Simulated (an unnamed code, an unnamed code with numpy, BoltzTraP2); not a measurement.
# Strain and the band edges of TlSbSe2, part 2 of 2

What does a small strain do to the gap and valleys of TlSbSe2? The cell was relaxed beforehand at this level; its volume lies 12.6 % under that of the starting entry.

unnamed code; DFT PBEsol, scalar-relativistic, plane waves, PAW.

So far. Step 5 (Strained cell: uniform, -0.5 %): The pressure is 0.65 GPa.

### Step 10. Strained cell: along z, +0.5 %

A stretch along z gives the potentials and stresses for that axis.

The cell differs from the one that the last finished run ended in (b 6.592 → 6.625 Å, c 6.592 → 6.625 Å).

input.yaml

```yaml
crystal:
  lattice:
    - [4.1995244378, 0.0, 0.0]
    - [0.0, 2.0883208518, 6.2877496065]
    - [0.0, -2.0883208518, 6.2877496065]
  atoms:
    - { symbol: Tl, position: [0.0, 0.1047041673, 0.1047041673] }
    - { symbol: Sb, position: [0.5, 0.8580316011, 0.8580316011] }
    - { symbol: Se, position: [0.0, 0.3784237251, 0.3784237251] }
    - { symbol: Se, position: [0.5, 0.6588415066, 0.6588415066] }
kpoints:
  mp_grid: { grid: [8, 8, 8] }
hamiltonian:
  xc: pbesol
scf:
  occupations: { method: gaussian, width: 0.01 }
  n_extra_bands: 7
output:
  forces: true
  stress: true
  eigenvalues: true
  eigenstates:
    kpoints:
      - [0.5, 0.0, 0.0]
      - [0.5, -0.47709516, 0.477079543]
      - [0.0, -0.253214137, 0.261868536]
      - [0.0, 0.261868536, -0.253214137]
      - [0.0, -0.180608204, 0.181034661]
      - [0.0, 0.181034661, -0.180608204]
  write_potential: true
  volumetric_format: npy
relax:
  adjacent_minimum: "off"
  f_tol: 0.002
  max_steps: 30
```

The run is started by

```
$ dft run input.yaml --threads 2 --pin off --max-ram 5120MiB --backend cpu --events-out ev --progress --plain --runs-dir out
```

It took 34 s on 2 threads of AMD EPYC 9R45, shared host; peak memory 0.7 GiB.

From the run's Fermi level; bands 1 to 30 are filled. Levels at the listed points:

```
 k1       k2       k3  band 28 (eV)  band 29 (eV)  band 30 (eV)  band 31 (eV)  band 32 (eV)  band 33 (eV)
0.5        0        0        -1.779       -0.7213       -0.6044        0.1452        0.2916         2.383
0.5  -0.4771   0.4771        -1.397        -1.347        -0.743        0.0929        0.7241         1.236
  0  -0.2532   0.2619        -1.851        -1.301       -0.6899        0.1749        0.3076         1.688
  0   0.2619  -0.2532        -1.851        -1.301       -0.6899        0.1749        0.3076         1.688
  0  -0.1806    0.181        -1.684        -1.462       -0.1167        0.6913         0.714          1.43
  0    0.181  -0.1806        -1.684        -1.462       -0.1167        0.6913         0.714          1.43
```

The relaxation ends 0.2 meV an atom lower, with a largest force component of 1.3e-4 eV/Å.

### Step 11. Strained cell: along z, -0.5 %

The cell differs from the one that the last finished run ended in (b 6.625 → 6.566 Å, c 6.625 → 6.566 Å, α 36.7 → 37.1°).

Edit input.yaml of step 10 so:

```diff
@@ -3,4 +3,4 @@
     - [4.1995244378, 0.0, 0.0]
-    - [0.0, 2.0883208518, 6.2877496065]
-    - [0.0, -2.0883208518, 6.2877496065]
+    - [0.0, 2.0883208518, 6.2251849338]
+    - [0.0, -2.0883208518, 6.2251849338]
   atoms:
```

Run time: 24 s. Hardware: 2 threads; peak memory 0.66 GiB; 48 s of CPU time.

From the run's Fermi level; bands 1 to 30 are filled. Levels at the listed points:

```
 k1       k2       k3  band 28 (eV)  band 29 (eV)  band 30 (eV)  band 31 (eV)  band 32 (eV)  band 33 (eV)
0.5        0        0        -1.782       -0.7333       -0.6182        0.1272        0.3135         2.365
0.5  -0.4771   0.4771        -1.389        -1.303       -0.7555        0.0963        0.7413         1.296
  0  -0.2532   0.2619        -1.859          -1.3       -0.7072        0.1666        0.3487         1.696
  0   0.2619  -0.2532        -1.859          -1.3       -0.7072        0.1666        0.3487         1.696
  0  -0.1806    0.181        -1.663         -1.46        -0.096        0.6853        0.7029         1.473
  0    0.181  -0.1806        -1.663         -1.46        -0.096        0.6853        0.7029         1.473
```

### Step 12. Deformation potentials

Levels of different cells share no zero. Differences between bands need none; single edges are taken against the potential at the nuclei and a deep semicore band.

This step: DFT PBEsol, scalar-relativistic, plane waves, PAW (unnamed code with numpy post-processing).

This step gave:

```
modulus for uniform scaling (Voigt)     : 39.6 GPa
conduction volume potential             : 1.399 eV, from the deepest semicore band
valence volume potential                : -2.851 eV, from the deepest semicore band
longitudinal constants                  : 66.4, 81.5, 21.7 GPa, along x, y and z of the run's Cartesian frame, ions relaxed
effective acoustic potentials           : 2.67, 2.96 eV, electrons and holes, as the scattering model takes them: the volume part, with a shear part where a uniaxial potential or b and d were obtained; below cubic symmetry the r.m.s. over the strain directions that were run, each counted once
bulk modulus                            : 21.3 GPa
volume deformation potential of the gap : 4.25 eV, dE_gap/dlnV
pressure coefficient of the gap         : -50.4 meV/GPa
```

Central differences at +-0.005; hydro per unit volume strain; mean over a degenerate set; potential at the nuclei: smooth potential under a Gaussian of 0.2 Å, mean over atoms; neither reference gives absolute potentials. Deformation, by row:

```
strain        band               point  kx (Å⁻¹)  ky (Å⁻¹)  kz (Å⁻¹)  dE/d(strain), from the electrostatic potential at the nuclei (eV)  the same from the deepest semicore band (eV)  lowest branch less the mean (eV)  highest branch less the mean (eV)
 hydro  conduction                   Z    -0.748         0         0                                                              0.048                                         -0.21                                 -                                  -
 hydro  conduction  (-0.5,-0.52,-0.48)    -0.748     0.069     0.502                                                              1.656                                         1.399                                 -                                  -
 hydro  conduction      (0,0.25,-0.26)         0    -0.775     0.004                                                              0.067                                        -0.191                                 -                                  -
 hydro     valence      (0,0.18,-0.18)         0    -0.544         0                                                             -2.594                                        -2.851                                 -                                  -
    xx  conduction                   Z    -0.748         0         0                                                              2.522                                          2.97                                 -                                  -
    xx  conduction  (-0.5,-0.52,-0.48)    -0.748     0.069     0.502                                                               3.68                                         4.128                                 -                                  -
    xx  conduction      (0,0.25,-0.26)         0    -0.775     0.004                                                             -3.705                                        -3.257                                 -                                  -
    xx     valence      (0,0.18,-0.18)         0    -0.544         0                                                             -4.285                                        -3.837                                 -                                  -
    yy  conduction                   Z    -0.748         0         0                                                             -4.502                                        -4.365                                 -                                  -
    yy  conduction  (-0.5,-0.52,-0.48)    -0.748     0.069     0.502                                                              1.479                                         1.616                                 -                                  -
    yy  conduction      (0,0.25,-0.26)         0    -0.775     0.004                                                              2.801                                         2.938                                 -                                  -
    yy     valence      (0,0.18,-0.18)         0    -0.544         0                                                              -1.66                                        -1.523                                 -                                  -
    zz  conduction                   Z    -0.748         0         0                                                              2.119                                         0.823                                 -                                  -
    zz  conduction  (-0.5,-0.52,-0.48)    -0.748     0.069     0.502                                                             -0.025                                        -1.321                                 -                                  -
    zz  conduction      (0,0.25,-0.26)         0    -0.775     0.004                                                              1.147                                        -0.149                                 -                                  -
    zz     valence      (0,0.18,-0.18)         0    -0.544         0                                                             -1.755                                         -3.05                                 -                                  -
```

One per cent more volume, by uniform scaling, moves the gap of 0.20 eV by +42 meV.

### Step 13. Results

```json
{
 "modulus for uniform scaling (Voigt)": "39.6 GPa",
 "conduction volume potential": "1.399 eV, from the deepest semicore band",
 "valence volume potential": "-2.851 eV, from the deepest semicore band",
 "longitudinal constants": "66.4, 81.5, 21.7 GPa, along x, y and z of the run's Cartesian frame, ions relaxed",
 "effective acoustic potentials": "2.67, 2.96 eV, electrons and holes, as the scattering model takes them: the volume part, with a shear part where a uniaxial potential or b and d were obtained; below cubic symmetry the r.m.s. over the strain directions that were run, each counted once",
 "bulk modulus": "21.3 GPa",
 "volume deformation potential of the gap": "4.25 eV, dE_gap/dlnV",
 "pressure coefficient of the gap": "-50.4 meV/GPa"
}
```

**Reading.** The gap changes by 4.25 eV per unit of uniform volume strain, and by -50 meV per GPa of hydrostatic pressure. Uniform shrinking of the cell narrows the gap. Pressure strains the axes unevenly, the soft one most, so the pressure coefficient follows from the strain along each axis and is not the volume potential over the bulk modulus. Differences between bands need no reference. Shifts of a single edge depend on the reference, and neither one used here is absolute. The order of the valleys is fragile: by their volume potentials in PBEsol the Z valley drops below the k = (-0.5, -0.52, -0.48) valley at a volume change of about +2.6 %, while the starting entry lies at +14.4 %, beyond that point. Spin–orbit coupling is left out, which can shift and split bands of the heavier elements. A zone-centre mode is imaginary: this structure is unstable and would distort. Below cubic symmetry pressure strains the axes unequally, so the pressure coefficient is built from the potentials along the axes and differs from −a/B.

[Launcher and loader lines and one remark on files are left out of these logs.]

[Logs are printed without paths, hosts, clocks, repeated set-up lines and the standing remarks that a program may print on its own settings, such as how far it seeks lower states.]

[Hosts, paths, dates, database ids (printed as entryN), source tags and the programs' standing remarks are cut or masked in the printed files.]
